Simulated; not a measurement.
# The self-interstitial B_i (7-fold void) in B (R-3m) at charge 0, part 2 of 2

Wanted: the geometry of B_i (7-fold void) at charge 0 in B (R-3m), and the states that it brings. We take a cell of 96 host atoms with 1 B put in.

Plane-wave PAW DFT, PBEsol; relaxation and single points of a defect supercell.

So far. Step 2 (Geometry, PBEsol): Among the atoms that came to bonding distance: B8–B97 1.76 Å (from 1.94); B13–B97 1.81 Å (from 2.01); B15–B97 1.81 Å (from 2.01).

### 3. Single point on the relaxed structure

Level of this step: plane-wave PAW DFT, PBEsol; single point of a neutral defect supercell on the structure relaxed with PBEsol; PAW set soft_1.

The relaxed structure is kept and the sampling changed to a 2×2×2 shifted mesh. This run also reports how far each state near the gap is spread, and the spin density at the nuclei.

The sampling is now a 2×2×2 shifted mesh.

Contents of q0_M1.point/input.yaml:

```yaml
crystal:
  checkpoint: "../q0_M1.relax.run"
  host: checkpoint
basis:
  ecutwfc: 420
  xc_grid: 2
hamiltonian:
  xc: pbesol
  pseudopotentials: { kind: paw, paw: { folder: soft_1 }, xc_functional: pbe }
kpoints:
  mp_grid: { grid: [2, 2, 2], shift: [0.5, 0.5, 0.5] }
magnetization:
  spin_polarized: true
  initial_magnetization: 1
  spin_locking: { lock_magnetization: hard }
scf:
  occupations: { method: fermi_dirac, width: 0.01 }
  max_iter: 60
output:
  forces: true
  eigenvalues: true
  charged_corrections:
    epsilon: [10.4, 10.4, 7.74]
    static_epsilon: [10.58, 10.58, 7.78]
    defect_position: [0.207548, 0.207548, 0.350706]
  eigenstates: { localisation: true }
  populations: true
  efg: {}
  band_densities: [{ bands: [v1, v1] }, { bands: [c1, c1] }]
  write_density: true
  write_potential: true
  volumetric_format: npy
checkpoint:
  read: "../q0_M1.relax.run"
  write: "../q0_M1.point.run"
  compress: false
  write_wavefunctions: false
  write_every: 100000
```

Run with:

```
dft run input.yaml --threads 4 --pin off --max-ram 7536MiB --backend cpu --events-out ev --progress --plain --runs-dir out
```

Numbers of over 12 decimals in the logs are rounded to 6 here.

What it wrote:

```text
[...]
crystal.checkpoint: the structure is that of <dir>, a `relax` run, at its step 9: its result, under pbesol at a charge of 0 e; 97 atoms read, 0 with a starting moment; crystal.structure_sha256 for this input is
[...]
Crystal: 97 atoms, lattice volume = 686.379 Å³
Basis set: ecut = 420 eV, 13449 PW (Γ), exchange–correlation on 144×144×144 points (8 copies of the dense FFT grid, shifted against one another)
Bands: 243, of which v1, the nominal top of the filled ones, is band 146 counted from 1 (145 counted from 0)
Symmetry: 1 space group operations
[...]
k-points: 4 of 8 (time reversal used)
[...]
Starting moments: Σ|m| = 1 μB on 97 of 97 sites; this step starts from the density that it was given
[...]
SCF iter   8: F=-14804.087266 eV  HF=-14804.087266 eV  |F-HF|=3.68e-9  |Δ(HF+E_count)|=   1.90e-8  Δρ=3.48e-7 (↑3.45e-7 ↓3.48e-7)  dr2=9.19e-9  dr2_m=5.65e-11  M=1.000 μB ∫|m|=1.036 μB  ethr=2.50e-11  ⟨swp⟩=7.0  Hψ=8571  notcnv=0
SCF 1 converged in 8 iterations: F = -14804.087266 eV  dr2 = 9.19e-9
[...]
SCF converged after 8 iterations
Stability checked in part: among states of this total moment the steps that led to this state did not find it unstable. No probe was made; neither looks for a lower state of another moment (fixed_total_moment; see scf.lower_state_search)
Magnetization: 1.0000 μB (146.0000 up, 145.0000 down)
Absolute magnetization: 1.0377 μB (∫|ρ↑−ρ↓|, with the PAW one-centre terms)
[...]
Per-site moments (μB) at R_I (Å): [(0.000852204, 0.686017), (0.00764333, 0.688048), (0.000854087, 0.686170), [... 94 left out ...]
Free energy (F): -14804.087266 eV
[...]
Internal energy: -14804.087214 eV  (E = F + TS)
E sigma→0 (E₀):  -14804.087240 eV
Entropy (-TS):   -0.000052 eV (-0.001 meV/atom)
Fermi energy:    10.536898 (↑ 10.683050, ↓ 10.097642) eV
[...]
--- Forces (eV/Å), atoms counted from 1 ---
  atom   1  B     -0.07500793     0.00180378    -0.07422120
  atom   2  B      0.00077894    -0.17450362    -0.06444242
  [... 5 atoms left out ...]
  atom   8  B     -0.00150375     0.10722015     0.17078726
  [... 1 atom left out ...]
  atom  10  B      0.25673501     0.00348050    -0.03257646
  atom  11  B     -0.26368439     0.00027500    -0.05381296
  [... 1 atom left out ...]
  atom  13  B     -0.11036468     0.08528959     0.03423512
  [... 1 atom left out ...]
  atom  15  B      0.10947041     0.09177090     0.02923395
  [... 10 atoms left out ...]
  atom  26  B      0.08205093    -0.13904776    -0.08123611
  [... 1 atom left out ...]
  atom  28  B     -0.26139429    -0.16088108    -0.01113238
  [... 21 atoms left out ...]
  atom  50  B     -0.07976467    -0.14146263    -0.07610573
  [... 2 atoms left out ...]
  atom  53  B      0.26805025    -0.15474215    -0.00522772
  [... 43 atoms left out ...]
  atom  97  B      0.00366877    -0.16750198     0.06336520
  max |Σ_I F_I| component: 2.57e-5 eV/Å
--- PAW observables at the nuclei: V_zz in 10²¹ V/m², potentials from the cell's mean, atoms counted from 1 ---
  [... 14 lines on atoms farther from the defect left out ...]
  atom   8  B  V_zz =    -0.931265   η = 0.4983   by run symmetry: allowed
            electrostatic potential = -324.273628 V   contact ρ = 481.263829 e/Å³   contact ρ_s (e/Å³): all electrons +0.038376, valence +0.043669
  [... 2 lines on atoms farther from the defect left out ...]
  atom  10  B  V_zz =    +0.406769   η = 0.4599   by run symmetry: allowed
[...]
atom  11  B  V_zz =    +0.415532   η = 0.4572   by run symmetry: allowed
[...]
atom  13  B  V_zz =    -0.521491   η = 0.8593   by run symmetry: allowed
[...]
atom  15  B  V_zz =    -0.521070   η = 0.8529   by run symmetry: allowed
[...]
atom  26  B  V_zz =    -1.490775   η = 0.3515   by run symmetry: allowed
[...]
atom  28  B  V_zz =    -0.586755   η = 0.3624   by run symmetry: allowed
[...]
atom  50  B  V_zz =    -1.491593   η = 0.3470   by run symmetry: allowed
[...]
atom  53  B  V_zz =    -0.586080   η = 0.3677   by run symmetry: allowed
[...]
atom  97  B  V_zz =    -1.593408   η = 0.5759   by run symmetry: allowed
[...]
--- Band table (eV; the first three rows and the last of 8) ---
[...]
[... further k-points left out ...]
--- Löwdin populations: 97 sites ---
  site symbol       q [e]    m [muB]
     0      B      3.0339     0.0016
     1      B      3.0233     0.0193
  [... 5 atoms left out ...]
     7      B      2.9315     0.0100
  [... 1 atom left out ...]
     9      B      2.9264     0.0097
    10      B      2.9252     0.0095
  [... 1 atom left out ...]
    12      B      3.0084     0.0086
  [... 1 atom left out ...]
    14      B      3.0080     0.0083
  [... 10 atoms left out ...]
    25      B      3.0312     0.0185
  [... 1 atom left out ...]
    27      B      2.9578     0.0176
  [... 21 atoms left out ...]
    49      B      3.0310     0.0183
  [... 2 atoms left out ...]
    52      B      2.9575     0.0172
  [... 43 atoms left out ...]
    96      B      2.9539     0.1167
  spilling = 0.006321 (of n_electrons = 291.000000)
--- Band densities, each state counted as filled ---
  window                                       electrons  max residual (eV)  cut levels
  bands: [v1, v1]                    1.000000 + 1.000000             6.7e-5           0
  bands: [c1, c1]                    1.000000 + 1.000000             4.7e-5           0
```

Elapsed: 2.5 min, on 4 threads of Arm Neoverse V1, shared host; peak memory 3.8 GiB; 9.6 min of CPU time.

In the SCF lines HF is the Harris–Foulkes energy and dr2 the Hartree energy of the density residual, in eV; the loop may stop once dr2 is under the threshold and the program's other checks hold. Hψ counts applications of the Hamiltonian.

Under PBEsol at a 2×2×2 shifted mesh the largest force component on this structure is 0.27 eV/Å, so it isn't at rest in these settings.

States next to the filling edge at the first k-point, on the run's own zero (eigenstates.tsv). The participation number counts the atoms that a state is spread over, of 97; bands count from 0.

```tsv
spin	band	energy (eV)	occupation	participation	largest share on	share
down	139	8.393	1.00	34.0	B64	0.05
down	140	8.411	1.00	40.2	B74	0.06
down	141	8.468	1.00	40.5	B40	0.05
down	142	9.065	1.00	74.7	B82	0.02
down	143	9.341	1.00	68.9	B94	0.02
down	144	9.616	1.00	24.4	B97	0.17
down	145	10.464	0.00	53.8	B97	0.07
down	146	10.779	0.00	85.0	B97	0.02
down	147	10.810	0.00	76.5	B79	0.02
down	148	10.850	0.00	81.0	B12	0.02
down	149	11.026	0.00	86.5	B95	0.02
up	140	8.399	1.00	39.9	B74	0.06
up	141	8.460	1.00	40.4	B40	0.05
up	142	9.049	1.00	73.5	B82	0.02
up	143	9.328	1.00	67.9	B94	0.02
up	144	9.551	1.00	24.6	B97	0.17
up	145	10.339	1.00	48.7	B97	0.08
up	146	10.749	0.00	81.3	B97	0.02
up	147	10.798	0.00	78.4	B79	0.02
up	148	10.821	0.00	84.5	B2	0.02
up	149	11.005	0.00	85.4	B95	0.02
up	150	11.027	0.00	73.5	B83	0.03
```

Löwdin populations of the atoms near the centre, and their excess over far atoms of the same element, which can also hold differences between inequivalent host sites (the log counts sites from 0):

```tsv
atom	distance from the centre (Å)	electrons	excess
B97	0.47	2.954	-0.030
B8	1.74	2.931	-0.052
B10	1.85	2.926	-0.057
B11	1.86	2.925	-0.059
B13	2.04	3.008	0.025
B15	2.05	3.008	0.024
B53	2.07	2.957	-0.026
B28	2.07	2.958	-0.026
```

The largest moments in the atoms' spheres: B97 0.06, B12 0.05, B21 0.02, B19 0.02, B32 0.02, B56 0.02 μB.

Contact couplings A = (2/3) μ0 ge μB gN μN ρs / (2S h), for each element's most abundant magnetic isotope:

```tsv
atom	isotope	distance from the centre (Å)	contact spin density (e/Å³)	A (MHz)
B12	11B	2.63	0.623	132.3
B97	11B	0.47	0.254	53.9
B32	11B	3.47	0.159	33.8
B56	11B	3.47	0.158	33.5
B72	11B	3.74	0.0822	17.5
B48	11B	3.74	0.0821	17.5
B9	11B	2.60	0.0664	14.1
B7	11B	2.60	0.0658	14.0
B19	11B	2.91	0.0633	13.4
B21	11B	2.92	0.0614	13.1
```

Spin density in the ab plane at fractional z = 0.351, through the centre, with atoms of B within 0.45 Å of it.

Values in units of 1e-2 e/Å³, 13 rows by 16 columns, each cell a mean:
```
 0.2  0.5  0.4  0.2  0.1  0.0  0.1  0.1  0.2  0.4  0.0  0.5  0.3  0.2  0.3  0.5
 0.1  0.1  0.7  0.6  0.1  0.1  0.0  0.0  0.0  0.1  0.2  0.3  0.3  0.1  0.2  0.2
 0.1  0.0  0.1  0.2  0.0  0.0  0.1  0.0  0.0  0.0  0.0  0.1  0.1  0.1  0.2  0.2
 0.4  0.1  0.0  0.0  0.0  0.0  0.1  0.0  0.0  0.0  0.0  0.0  0.0  0.2  0.4  0.5
 0.2  0.2  0.3  0.2  0.0  0.0  0.0  0.0  0.0  0.0  0.0  0.0  0.0  0.1  0.2  0.1
 0.2  0.5  1.7  1.0  0.2  0.0  0.0  0.0  0.0  0.0  0.0  0.0  0.0  0.0  0.2  0.4
 0.4  0.2  0.3  0.4  0.1  0.0  0.0  0.1  0.0  0.0  0.0  0.0  0.0  0.0  0.0  0.2
 0.7  0.4  0.1  0.0  0.0  0.2  0.1  0.0  0.0  0.0  0.0  0.1  0.1  0.0  0.0  0.1
 0.2  0.1  0.1  0.6 -0.1  0.2  0.3  0.0  0.0  0.0  0.0  0.0  0.0  0.1  0.1  0.0
 0.1  0.4  0.5  2.3  2.1  0.0 -0.1  0.0  0.3  0.2  0.0  0.0  0.1  0.1  0.1  0.1
 0.0  0.6  2.5  1.7  1.5  0.6  0.0  0.0  1.1  1.3  0.2  0.0  0.1  0.5  0.8  0.1
 0.1  0.2  0.8  1.3  0.3  0.0  0.2  0.2  0.5  0.8  0.2  0.0  0.0  0.1  0.4  0.5
 0.6  0.2  0.0  0.1  0.1  0.1  0.5  0.8  0.2  0.1  0.3  0.4  0.1  0.1  0.1  0.3
```
Columns run along a (10.1 Å), rows up along b (10.1 Å). Atoms in or near the plane, at fractional coordinates: B at (0.01, 0.01), B at (0.12, 0.12), B at (0.19, 0.38), B at (0.38, 0.19), B at (0.00, 0.51), B at (0.11, 0.61), B at (0.19, 0.89), B at (0.39, 0.68), B at (0.51, 0.00), B at (0.61, 0.11), B at (0.69, 0.39), B at (0.89, 0.19), B at (0.51, 0.51), B at (0.61, 0.61) and more.

Electrostatic potential energy in the ab plane at fractional z = 0.351, through the centre, with atoms of B within 0.45 Å of it. With pseudopotentials it is smooth inside the atoms' cores, unlike the true potential.

Values in eV, 13 rows by 16 columns, each cell a mean:
```
-20  -3 -11 -12   8  12  11  -3 -21  -3 -13 -11   8  13  12  -1
 10   9  -2 -23  -4  10  12  12  10   8  -3 -25  -4  10  13  13
 12  13  12   8   6   5   6  11  12  13  12   7   6   5   7  11
  8  10  13  13  11  -6 -26  -3   8  10  13  13  11  -6 -26  -3
 -3 -16   2  12  13   9  -9  -9  -4 -17   2  12  13   8 -10 -10
 -4 -19 -16   7  12  12   6 -10  -4 -18 -16   8  12  12   5 -10
-27  -1  -1   5  11  13   9 -17 -27  -2  -3   3  11  13   9 -19
 -2   2 -13 -24   2  12  13   9  -1   3 -13 -26   1  12  13   9
 12  10   4 -13  -5   8  11  13  12  12   8  -7  -1   9  11  12
 10   9  -1  -1   6  -7  -9   8  11  12  13  12   9  -2  -9   6
  2  -6  -4 -17   0  -4 -27  -8   2   1  10  13  12   2 -25 -14
  2 -23 -21   3   7   9   3   0  -3 -28 -10  10  13  12   5  -2
-17   1  -4   5  11  12   5 -22 -16  -4  -6   7  11  12   6 -22
```
Columns run along a (10.1 Å; values clipped at the 3rd and 97th percentile), rows up along b (10.1 Å). Atoms in or near the plane, at fractional coordinates: B at (0.01, 0.01), B at (0.12, 0.12), B at (0.19, 0.38), B at (0.38, 0.19), B at (0.00, 0.51), B at (0.11, 0.61), B at (0.19, 0.89), B at (0.39, 0.68), B at (0.51, 0.00), B at (0.61, 0.11), B at (0.69, 0.39), B at (0.89, 0.19), B at (0.51, 0.51), B at (0.61, 0.61) and more.

Valence density in the ab plane at fractional z = 0.351, through the centre, with atoms of B within 0.45 Å of it. It is the smooth field of the valence electrons, not physical close to the nuclei.

Values in e/Å³, 13 rows by 16 columns, each cell a mean:
```
0.66 0.74 0.76 0.61 0.27 0.10 0.17 0.48 0.67 0.76 0.80 0.63 0.27 0.11 0.17 0.46
0.26 0.35 0.50 0.58 0.52 0.21 0.09 0.14 0.26 0.36 0.51 0.57 0.50 0.21 0.09 0.13
0.14 0.12 0.12 0.22 0.42 0.49 0.29 0.16 0.14 0.12 0.13 0.23 0.43 0.48 0.30 0.17
0.40 0.25 0.10 0.05 0.14 0.45 0.59 0.54 0.40 0.26 0.10 0.06 0.15 0.46 0.59 0.55
0.78 0.69 0.41 0.13 0.08 0.25 0.62 0.79 0.78 0.70 0.41 0.12 0.08 0.25 0.63 0.80
0.74 0.71 0.73 0.37 0.14 0.17 0.46 0.75 0.74 0.73 0.75 0.36 0.14 0.17 0.47 0.77
0.68 0.71 0.73 0.50 0.20 0.12 0.28 0.62 0.70 0.76 0.79 0.54 0.21 0.12 0.29 0.63
0.48 0.57 0.70 0.62 0.37 0.12 0.10 0.26 0.49 0.59 0.70 0.62 0.37 0.13 0.11 0.27
0.14 0.24 0.40 0.55 0.61 0.36 0.15 0.10 0.15 0.19 0.27 0.42 0.53 0.35 0.16 0.10
0.22 0.28 0.47 0.54 0.51 0.62 0.49 0.29 0.21 0.14 0.08 0.10 0.26 0.53 0.50 0.31
0.60 0.63 0.78 0.75 0.49 0.48 0.64 0.69 0.60 0.50 0.20 0.06 0.09 0.33 0.64 0.70
0.65 0.68 0.75 0.56 0.31 0.27 0.53 0.73 0.73 0.73 0.62 0.23 0.10 0.19 0.54 0.75
0.64 0.62 0.70 0.47 0.18 0.14 0.38 0.68 0.71 0.75 0.79 0.46 0.18 0.14 0.38 0.70
```
Columns run along a (10.1 Å), rows up along b (10.1 Å). Atoms in or near the plane, at fractional coordinates: B at (0.01, 0.01), B at (0.12, 0.12), B at (0.19, 0.38), B at (0.38, 0.19), B at (0.00, 0.51), B at (0.11, 0.61), B at (0.19, 0.89), B at (0.39, 0.68), B at (0.51, 0.00), B at (0.61, 0.11), B at (0.69, 0.39), B at (0.89, 0.19), B at (0.51, 0.51), B at (0.61, 0.61) and more.

From the caveats of place-levels on the PBEsol run of this state at a 2×2×2 shifted mesh, each cut to its opening words:

- charge 0 (1 μB): its sublattices stand up to 0.0045 Å off the host's, which by the two runs' forces adds about -0.04 eV to its energy against the host's, and moves the band [...]
- charge 0 (1 μB): its displacements don't fall off away from the defect: farther atoms stand 0.016 Å off the host's places
- charge 0 (1 μB): its moments are held at its close (magnetization.spin_locking), by a field of 0.073 eV a Bohr magneton, and its energy and levels are of the state that this [...]

### 4. Outcome

| Quantity | Value |
| --- | --- |
| charge | 0 |
| total moment | 1.00 μB, locked in the input |
| energy gained in the first finished relaxation of this state as set up | 3.46 eV, from the start as set up |
| largest displacement from the places given at the start | 0.47 Å |
| neighbours of B97 | B 1.73, B 1.73, B 1.76, B 1.81, B 1.81, B 1.94, B 1.94 Å |
| states at the filling edge | highest filled above lowest empty |

At charge 0 the cell relaxes by 3.46 eV from its start (a figure that depends in part on that start) in its first finished relaxation; after the last one (PBEsol) atoms stand up to 0.47 Å from the places given at the start. place-levels (PBEsol) holds charge 0 at 1 μB. The energy fell by 3.462 eV from the randomly displaced start; against the sites as typed, B97 ends farthest off, by 0.47 Å, once the mean shift is taken out. Under PBEsol at a 2×2×2 shifted mesh, the highest filled level lies above the lowest empty one, over k-points or spin channels, under a smearing of 0.01 eV. What this leaves open: PBEsol makes the gap too small and tends to spread out bound carriers; force components of up to 0.27 eV/Å remain in a run at the final settings.

[Logs are printed without paths, hosts, clocks, repeated set-up lines and the standing remarks that a program may print on its own settings, such as how far it seeks lower states.]

[Hosts, paths, dates, database ids (printed as entryN), source tags and the programs' standing remarks are cut or masked in the printed files.]

[A defect's name tells the site on which it was built; relaxed atoms can leave that site.]

[For some hosts the program warned that the k-mesh of the response run may be too coarse for force constants and the static dielectric constant; such warnings are not shown here.]
